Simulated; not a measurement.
# ZnSe (F-43m): H_i (bond centre, by Se), q = +1

How does the lattice of ZnSe (F-43m) respond to H_i (bond centre, by Se) at charge +1, and which states lie at the filling edge? The model is a cell of 54 host atoms with 1 H put in.

Main program and level: unnamed code; plane-wave PAW DFT, r2SCAN; relaxation and single points of a defect supercell at fixed charge in a uniform background.

## (1) The starting structure

The cell holds 55 atoms: 27 Zn, 27 Se and 1 H. Its edges and angles: a = 12.017 Å, b = 12.017 Å, c = 12.017 Å, α = 60.0°, β = 60.0°, γ = 60.0°. It derives from ZnSe (space group F-43m). Nearest the centre at fractional (0.375, 0.375, 0.542): H55 at 0.00 Å, Zn29 at 1.23 Å, Se28 at 1.23 Å, Se30 at 3.09 Å, Se24 at 3.09 Å, Se12 at 3.09 Å, Zn45 at 3.09 Å, Zn33 at 3.09 Å. The cell carries charge +1.

Structure file:

```xyz
55
Lattice="0.0000 8.4973 8.4973 8.4973 0.0000 8.4973 8.4973 8.4973 0.0000" Properties=species:S:1:pos:R:3 pbc="T T T"
Zn    0.0000    0.0000    0.0000
Se    1.4162    1.4162    1.4162
Zn    2.8324    2.8324    0.0000
Se    4.2487    4.2487    1.4162
Zn    5.6649    5.6649    0.0000
Se    7.0811    7.0811    1.4162
Zn    2.8324    0.0000    2.8324
Se    4.2487    1.4162    4.2487
Zn    5.6649    2.8324    2.8324
Se    7.0811    4.2487    4.2487
Zn    8.4973    5.6649    2.8324
Se    9.9135    7.0811    4.2487
Zn    5.6649    0.0000    5.6649
Se    7.0811    1.4162    7.0811
Zn    8.4973    2.8324    5.6649
Se    9.9135    4.2487    7.0811
Zn   11.3298    5.6649    5.6649
Se   12.7460    7.0811    7.0811
Zn    0.0000    2.8324    2.8324
Se    1.4162    4.2487    4.2487
Zn    2.8324    5.6649    2.8324
Se    4.2487    7.0811    4.2487
Zn    5.6649    8.4973    2.8324
Se    7.0811    9.9135    4.2487
Zn    2.8324    2.8324    5.6649
Se    4.2487    4.2487    7.0811
Zn    5.6649    5.6649    5.6649
Se    7.0811    7.0811    7.0811
Zn    8.4973    8.4973    5.6649
Se    9.9135    9.9135    7.0811
Zn    5.6649    2.8324    8.4973
Se    7.0811    4.2487    9.9135
Zn    8.4973    5.6649    8.4973
Se    9.9135    7.0811    9.9135
Zn   11.3298    8.4973    8.4973
Se   12.7460    9.9135    9.9135
Zn    0.0000    5.6649    5.6649
Se    1.4162    7.0811    7.0811
Zn    2.8324    8.4973    5.6649
Se    4.2487    9.9135    7.0811
Zn    5.6649   11.3298    5.6649
Se    7.0811   12.7460    7.0811
Zn    2.8324    5.6649    8.4973
Se    4.2487    7.0811    9.9135
Zn    5.6649    8.4973    8.4973
Se    7.0811    9.9135    9.9135
Zn    8.4973   11.3298    8.4973
Se    9.9135   12.7460    9.9135
Zn    5.6649    5.6649   11.3298
Se    7.0811    7.0811   12.7460
Zn    8.4973    8.4973   11.3298
Se    9.9135    9.9135   12.7460
Zn   11.3298   11.3298   11.3298
Se   12.7460   12.7460   12.7460
H     7.7892    7.7892    6.3730
```

Screening for the image-charge correction: ε∞ = 7.48, ε0 = 10.54, computed on the host (DFPT, PBEsol, on the r2SCAN cell), and a cell off the functional's own equilibrium shifts the ionic part.

The cell's shortest repeat is 12.0 Å.

## (2) Relaxing the atoms, r2SCAN

Each atom starts 0.05 Å or so off its site in a random direction: a symmetric start keeps its symmetry, and would miss off-centre moves and Jahn–Teller distortions. Forces are taken at one point at (¼, ¼, ¼). The cell holds 1 electron fewer than the neutral one, with a uniform background that keeps it neutral on the whole.

Input file qp1.relax/input.yaml:

```yaml
crystal:
  lattice:
    - [0.0, 2.8324425, 2.8324425]
    - [2.8324425, 0.0, 2.8324425]
    - [2.8324425, 2.8324425, 0.0]
  atoms:
    - { symbol: Zn, position: [0.0, 0.0, 0.0] }
    - { symbol: Se, position: [0.25, 0.25, 0.25] }
  supercell: [3, 3, 3]
  defects: [{ interstitial: { symbol: H, position: [0.375, 0.375, 0.541667] } }]
total_charge: 1
basis:
  ecutwfc: 500
  xc_grid: 2
hamiltonian:
  xc: r2scan
  pseudopotentials: { kind: paw, paw: { folder: soft_1 } }
kpoints:
  mp_grid: { grid: [1, 1, 1], shift: [0.25, 0.25, 0.25] }
scf:
  occupations: { method: fixed }
  max_iter: 80
output:
  forces: true
  charged_corrections: { epsilon: 7.48, static_epsilon: 10.54 }
relax:
  f_tol: 0.02
  max_steps: 80
  random_displacement: { amplitude: 0.05, seed: 4427 }
checkpoint:
  write: "../qp1.relax.run"
  compress: false
  write_wavefunctions: true
  write_every: 100000
```

On the command line:

```bash
$ dft run input.yaml --threads 4 --pin off --max-ram 15073MiB --backend cpu --events-out ev --progress --plain --runs-dir out
```

Numbers of over 12 decimals in the logs are rounded to 6 here.

Log:

```text
[... repeated set-up lines and file paths are left out, and long positions are rounded to six places ...]
Engine: dft, aarch64-unknown-linux-gnu
Pseudopotentials: kind: paw
Pseudopotential: Zn, paw, valence charge 12, recommended cutoff 500 eV (meta_gga), soft_1/Zn.paw
Pseudopotential: Se, paw, valence charge 16, recommended cutoff 500 eV (meta_gga), soft_1/Se.paw
Pseudopotential: H, paw, valence charge 1, recommended cutoff 500 eV (meta_gga), soft_1/H.paw
Functional definition: r2SCAN
  parameter k0 = 0.174
  parameter k1 = 0.065
  parameter a1 = 4.9479
  exchange = r2scan_x(k0 = k0, k1 = k1, a1 = a1)
  correlation = r2scan_c
Crystal: 55 atoms, lattice volume = 1227.092 Å³
Basis set: ecut = 500 eV, 30923 PW (Γ), exchange–correlation on 180×180×180 points (8 copies of the dense FFT grid, shifted against one another)
Bands: 454, of which v1, the nominal top of the filled ones, is band 378 counted from 1 (377 counted from 0)
Symmetry: 1 space group operations
k-points: 1
Non-local potential: Zn, projectors of the file, l = 0: 2, l = 1: 2, l = 2: 3, l = 3: 1
Non-local potential: Se, projectors of the file, l = 0: 2, l = 1: 2, l = 2: 3, l = 3: 1
Non-local potential: H, projectors of the file, l = 0: 2, l = 1: 1
PAW form: soft (Blöchl's): semilocal exchange-correlation on the pseudo side does not see the compensation charge
PAW frozen core: Zn, regenerated for the run's functional (the file was generated under x = pbe(κ = 0.804, μ = 0.219515), c = pbe(β = 0.066725))
PAW frozen core: Se, regenerated for the run's functional (the file was generated under x = pbe(κ = 0.804, μ = 0.219515), c = pbe(β = 0.066725))
PAW one-centre angular grid: Zn, 590 points (default); XC on 160 Gauss nodes
PAW one-centre angular grid: Se, 590 points (default); XC on 160 Gauss nodes
PAW one-centre angular grid: H, 302 points (default); XC on 160 Gauss nodes
Initial density: superposition of atomic densities (chi_scale 0.1, normalization cell, long waves kept (reshape's long-wave potential 0.02 eV rms))
Initial wavefunctions: pseudopotential atomic-orbital guess
Functional: x = r2scan, c = r2scan; τ floored in thin density (d = 2e-4 eV/Å³)
SCF iter   1: F=—  HF=-237772.918253 eV  |F-HF|=—  |Δ(HF+E_count)|=         —  Δρ=7.69e-2  dr2=4.03e1  dr2_τ=2.60e-1  ethr=3.10e-3  ⟨swp⟩=5.0  Hψ=1544  notcnv=0  defer=71
preconditioner: auto → Resta (q_TF=auto, 2.517 Å⁻¹)  ε∞=4.3  [insulator: Δε(μ)=2.241 eV  Ē_g=12.925 eV  n_scr=330 (ndim 8)  ℏωp=23.4 eV  f_vac=0.056  ε∞_Penn≈4.3]
SCF iter   2: F=—  HF=-237763.696884 eV  |F-HF|=—  |Δ(HF+E_count)|=    9.22e0  Δρ=1.97e-2  dr2=3.59e0  dr2_τ=8.25e-2  ethr=3.10e-3  ⟨swp⟩=3.0  Hψ=726  notcnv=0  defer=74
SCF iter   3: F=—  HF=-237762.776963 eV  |F-HF|=—  |Δ(HF+E_count)|=   9.20e-1  Δρ=1.42e-2  dr2=1.85e0  dr2_τ=1.33e-2  ethr=4.75e-4  ⟨swp⟩=2.0  Hψ=726  notcnv=0  defer=72
SCF iter   4: F=—  HF=-237762.779431 eV  |F-HF|=—  |Δ(HF+E_count)|=   2.47e-3  Δρ=5.23e-3  dr2=2.22e-1  dr2_τ=1.81e-3  ethr=2.44e-4  ⟨swp⟩=3.0  Hψ=632  notcnv=0  defer=74
SCF iter   5: F=—  HF=-237762.846384 eV  |F-HF|=—  |Δ(HF+E_count)|=   6.70e-2  Δρ=1.64e-3  dr2=2.11e-2  dr2_τ=2.14e-4  ethr=2.93e-5  ⟨swp⟩=3.0  Hψ=751  notcnv=0  defer=74
SCF iter   6: F=—  HF=-237762.844651 eV  |F-HF|=—  |Δ(HF+E_count)|=   1.73e-3  Δρ=8.54e-4  dr2=5.13e-3  dr2_τ=4.35e-5  ethr=2.80e-6  ⟨swp⟩=3.0  Hψ=777  notcnv=0  defer=74
SCF iter   7: F=—  HF=-237762.844558 eV  |F-HF|=—  |Δ(HF+E_count)|=   9.35e-5  Δρ=2.31e-4  dr2=5.68e-4  dr2_τ=8.39e-6  ethr=6.78e-7  ⟨swp⟩=2.0  Hψ=629  notcnv=0  defer=74
SCF iter   8: F=—  HF=-237762.844766 eV  |F-HF|=—  |Δ(HF+E_count)|=   2.09e-4  Δρ=7.63e-5  dr2=5.53e-5  dr2_τ=1.06e-6  ethr=7.51e-8  ⟨swp⟩=2.0  Hψ=762  notcnv=0  defer=74
SCF iter   9: F=-237762.844768 eV  HF=-237762.844764 eV  |F-HF|=4.42e-6  |Δ(HF+E_count)|=   2.78e-6  Δρ=3.06e-5  dr2=6.67e-6  dr2_τ=1.43e-7  ethr=1.32e-9  ⟨swp⟩=5.0  Hψ=1835  notcnv=0
SCF 1 converged in 9 iterations: F = -237762.844768 eV  dr2 = 6.67e-6
  greatest PAW one-centre occupation: 1.000 electrons in one spin orbital (limit 2), on the Se atom at site 27 (counted from 0), in its partial waves of l = 2
relax step   1: F+E_penalty+E_count = -237762.84476795 eV  Δ(F+E_penalty+E_count) = +0.000e0 eV  max|allowed force component| = 7.629e0 eV/Å  Δτ_max = 0.0000 Å  (9 SCF iters, dr2 threshold 1.00e-5 eV, accepted)
[... the SCF cycles and remarks between the steps are left out from here to the last step ...]
relax step   2: F+E_penalty+E_count = -237765.97420749 eV  Δ(F+E_penalty+E_count) = -3.129e0 eV  max|allowed force component| = 3.862e0 eV/Å  Δτ_max = 0.1685 Å  (7 SCF iters, dr2 threshold 1.00e-4 eV, accepted)
relax step   3: F+E_penalty+E_count = -237767.17545277 eV  Δ(F+E_penalty+E_count) = -1.201e0 eV  max|allowed force component| = 1.465e0 eV/Å  Δτ_max = 0.1711 Å  (6 SCF iters, dr2 threshold 1.00e-4 eV, accepted)
relax step   4: F+E_penalty+E_count = -237767.54475148 eV  Δ(F+E_penalty+E_count) = -3.693e-1 eV  max|allowed force component| = 6.620e-1 eV/Å  Δτ_max = 0.2000 Å  (6 SCF iters, dr2 threshold 1.00e-4 eV, accepted)
relax step   5: F+E_penalty+E_count = -237767.63829084 eV  Δ(F+E_penalty+E_count) = -9.354e-2 eV  max|allowed force component| = 3.871e-1 eV/Å  Δτ_max = 0.2000 Å  (6 SCF iters, dr2 threshold 6.31e-5 eV, accepted)
relax step   6: F+E_penalty+E_count = -237767.67085111 eV  Δ(F+E_penalty+E_count) = -3.256e-2 eV  max|allowed force component| = 1.985e-1 eV/Å  Δτ_max = 0.1814 Å  (6 SCF iters, dr2 threshold 3.06e-5 eV, accepted)
relax step   7: F+E_penalty+E_count = -237767.67891598 eV  Δ(F+E_penalty+E_count) = -8.065e-3 eV  max|allowed force component| = 9.779e-2 eV/Å  Δτ_max = 0.0588 Å  (6 SCF iters, dr2 threshold 1.04e-5 eV, accepted)
relax step   8: F+E_penalty+E_count = -237767.68190159 eV  Δ(F+E_penalty+E_count) = -2.986e-3 eV  max|allowed force component| = 6.234e-3 eV/Å  Δτ_max = 0.0113 Å  (6 SCF iters, dr2 threshold 2.32e-6 eV, accepted)
iter 1 solved again at ethr=6.41e-11 eV; its pass at ethr=3.10e-3 eV (dr2=4.84e-7 eV) is discarded
SCF iter   1: F=—  HF=-237767.681902 eV  |F-HF|=—  |Δ(HF+E_count)|=         —  Δρ=4.66e-6  dr2=4.84e-7  dr2_τ=4.69e-9  ethr=6.41e-11  ⟨swp⟩=1.0  Hψ=1184  notcnv=0  defer=71
SCF iter   2: F=—  HF=-237767.681902 eV  |F-HF|=—  |Δ(HF+E_count)|=   4.88e-8  Δρ=3.29e-6  dr2=2.42e-7  dr2_τ=1.90e-9  ethr=6.40e-11  ⟨swp⟩=2.0  Hψ=714  notcnv=0  defer=71
SCF iter   3: F=-237767.681902 eV  HF=-237767.681902 eV  |F-HF|=4.77e-8  |Δ(HF+E_count)|=   8.46e-8  Δρ=2.09e-6  dr2=5.17e-8  dr2_τ=6.90e-10  ethr=1.32e-11  ⟨swp⟩=3.0  Hψ=1464  notcnv=0
SCF 9 converged in 3 iterations: F = -237767.681902 eV  dr2 = 5.17e-8
relax step   9: F+E_penalty+E_count = -237767.68190170 eV  Δ(F+E_penalty+E_count) = -1.083e-7 eV  max|allowed force component| = 6.237e-3 eV/Å  Δτ_max = 0.0000 Å  (3 SCF iters, accepted)
NSCF: frozen V_eff on 1 k-points
the band table was solved once a step of the walk had ended and its energy, with any forces and stress, was formed, with the checks that follow a solve (1627 applications of the Hamiltonian). They found nothing against the state; [...]
iter 1 solved again at ethr=6.84e-12 eV; its pass at ethr=3.10e-3 eV (dr2=5.17e-8 eV) is discarded
SCF iter   1: F=—  HF=-237767.681902 eV  |F-HF|=—  |Δ(HF+E_count)|=         —  Δρ=2.09e-6  dr2=5.17e-8  dr2_τ=6.93e-10  ethr=6.84e-12  ⟨swp⟩=1.0  Hψ=1263  notcnv=0
SCF iter   2: F=-237767.681902 eV  HF=-237767.681902 eV  |F-HF|=3.64e-9  |Δ(HF+E_count)|=   1.12e-8  Δρ=1.03e-6  dr2=1.91e-8  dr2_τ=2.52e-10  ethr=6.83e-12  ⟨swp⟩=4.0  Hψ=1350  notcnv=0
SCF 10 converged in 2 iterations: F = -237767.681902 eV  dr2 = 1.91e-8
NSCF: frozen V_eff on 1 k-points
the band table was solved once a step of the walk had ended and its energy, with any forces and stress, was formed, with the checks that follow a solve (1195 applications of the Hamiltonian). They found nothing against the state; [...]
SCF converged after 2 iterations
Free energy (F): -237767.681902 eV
Harris-Foulkes:  -237767.681902 eV  (|F-HF|=3.64e-9)
Internal energy: -237767.681902 eV  (E = F + TS)
E sigma→0 (E₀):  -237767.681902 eV
Fermi energy:    6.222517 eV
--- Per-component energies (eV) ---
  E_band       = -10944.019845
  E_kinetic    = 6958.540642
  E_local      = -131159.092934  (includes V_loc(G=0)·N_el)
  E_nonlocal   = 12758.307942
  E_hartree    = 60749.498874
  E_xc         = -4069.948227
  E_vxc        = -4008.714742  (∫ρ·V_xc dr)
  E_paw        = -109573.139989  (= ΣΔE_a)
  E_vpaw       = -17191.649159  (= ΣTr[D̂ρ^β])
  E_aug_tail   = 0.001847  (compensation charges beyond the density's cutoff)
  E_vtau       = 199.589835  (kinetic-family band-sum trace: ∫τ·v_τ [+ j·A + Jᵃ·Aᵃ] dr)
  E_ewald      = -73379.270881
  E_core_change = -52.579175  (= ΣΔE_core)
  E_smearing   = -0.000000  (= −TS)
  E_closure    = 0.000000  (closes the sum)
  E_deformation_potential = 12.279659  (in the stress; not in F)
  Σ components = -237767.681902   (vs F -237767.681902, Δ=0.00e0)
--- Forces (eV/Å), atoms counted from 1 ---
  atom   1  Zn     0.00032011     0.00058449    -0.00095748
  atom   2  Se    -0.00075205    -0.00017313     0.00210458
  [... 9 atoms left out ...]
  atom  12  Se    -0.00048520    -0.00305534     0.00021653
  [... 11 atoms left out ...]
  atom  24  Se    -0.00382035     0.00002607    -0.00022147
  [... 2 atoms left out ...]
  atom  27  Zn     0.00092738     0.00156236     0.00515190
  atom  28  Se    -0.00609967    -0.00490037     0.00267090
  atom  29  Zn     0.00394548     0.00187934    -0.00324273
  atom  30  Se     0.00043797     0.00082891     0.00311525
  [... 2 atoms left out ...]
  atom  33  Zn     0.00094139    -0.00046190    -0.00009521
  [... 11 atoms left out ...]
  atom  45  Zn    -0.00078169     0.00062748    -0.00046561
  [... 1 atom left out ...]
  atom  47  Zn    -0.00326123    -0.00144118     0.00003478
  [... 7 atoms left out ...]
  atom  55  H      0.00497365     0.00431658    -0.00622894
  max |Σ_I F_I| component: 2.20e-4 eV/Å
--- Charged-cell corrections in eV (Makov–Payne, q = +1.000 e, ε = 10.540) ---
  F (periodic)     = -237767.681902  (uncorrected; the corrections below are reported, never added to it)
  E_corr1          = +0.184287  (monopole, q²α_M/2εL)
  F Makov-Payne    = -237767.497615  (F + E_corr1; no measured alignment; for a localised charge, not one spread in a band: unchecked)
  no potential alignment in this run, which stands beside a crystal: run the host's input off dft write-host-input, and read the two finished runs by dft place-levels (neither reads a slab, a wire or a sheet, whose cell leaves a vacuum)
--- Band table (eV) ---
  k-point 0: bands = ["-42.3158", "-42.2483", "-42.2366", "-42.1044", [... 446 left out ...] "14.3404", "14.3938", "14.4682", "14.4963"]
--- Relaxed structure (9 steps of the walk, 9 accepted, 0 SCFs on fresh bases) ---
  F+E_penalty+E_count = -237767.68190170 eV   max|allowed force component| = 6.237e-3 eV/Å
  atoms:
    - { symbol: Zn, position: [-0.000538, -0.000828, 0.001968] }
    - { symbol: Se, position: [0.083022, 0.082704, 0.083835] }
    [... 9 atoms left out ...]
    - { symbol: Se, position: [0.078089, 0.417533, 0.751384] }
    [... 11 atoms left out ...]
    - { symbol: Se, position: [0.417835, 0.077768, 0.751401] }
    [... 2 atoms left out ...]
    - { symbol: Zn, position: [0.327444, 0.327134, 0.329268] }
    - { symbol: Se, position: [0.430024, 0.429717, 0.376722] }
    - { symbol: Zn, position: [0.309208, 0.308875, 0.738872] }
    - { symbol: Se, position: [0.418310, 0.418021, 0.752048] }
    [... 2 atoms left out ...]
    - { symbol: Zn, position: [0.329448, 0.684237, 0.324422] }
    [... 11 atoms left out ...]
    - { symbol: Zn, position: [0.684554, 0.329171, 0.324339] }
    [... 1 atom left out ...]
    - { symbol: Zn, position: [0.670715, 0.329801, 0.666523] }
    [... 7 atoms left out ...]
    - { symbol: H, position: [0.387520, 0.386915, 0.525269] }
```

Wall time 6.3 min (4 threads of Arm Neoverse V2, shared host); peak memory 4.4 GiB; 24 min of CPU time.

The steps of the relaxation:

| step | energy less that of the first step (eV) | largest force component (eV/Å) |
| --- | --- | --- |
| 1 | 0.0000 | 7.6287 |
| 2 | -3.1294 | 3.8620 |
| 3 | -4.3307 | 1.4651 |
| 4 | -4.7000 | 0.6620 |
| 5 | -4.7935 | 0.3871 |
| 6 | -4.8261 | 0.1985 |
| 7 | -4.8341 | 0.0978 |
| 8 | -4.8371 | 0.0062 |
| 9 | -4.8371 | 0.0062 |

The atoms that moved most (Å, from the sites as typed, ahead of the random displacement):

| atom | dx | dy | dz | length |
| --- | --- | --- | --- | --- |
| Zn29 | 0.407 | 0.408 | -0.413 | 0.709 |
| Se28 | -0.227 | -0.227 | 0.224 | 0.391 |
| H55 | -0.036 | -0.034 | 0.208 | 0.214 |
| Zn45 | -0.110 | 0.075 | 0.117 | 0.177 |
| Zn33 | 0.075 | -0.110 | 0.116 | 0.177 |
| Zn27 | -0.086 | -0.085 | -0.103 | 0.159 |
| Se24 | -0.034 | 0.021 | -0.037 | 0.054 |
| Se12 | 0.021 | -0.034 | -0.037 | 0.054 |

The largest force component ends at 0.0062 eV/Å, within the tolerance of 0.02 eV/Å. The energy fell by 4.84 eV, counted from the randomly displaced start.

Neighbours of H55 at the end:

| atom | distance (Å) |
| --- | --- |
| Se28 | 1.465 |
| Zn29 | 2.101 |
| Zn45 | 3.104 |
| Zn33 | 3.106 |
| Se30 | 3.141 |
| Zn27 | 3.240 |
| Se24 | 3.295 |
| Se12 | 3.297 |

(Continued in part 2 of 2.)

[Logs are printed without paths, hosts, clocks, repeated set-up lines and the standing remarks that a program may print on its own settings, such as how far it seeks lower states.]

[Hosts, paths, dates, database ids (printed as entryN), source tags and the programs' standing remarks are cut or masked in the printed files.]

[A defect's name tells the site on which it was built; relaxed atoms can leave that site.]

[For some hosts the program warned that the k-mesh of the response run may be too coarse for force constants and the static dielectric constant; such warnings are not shown here.]
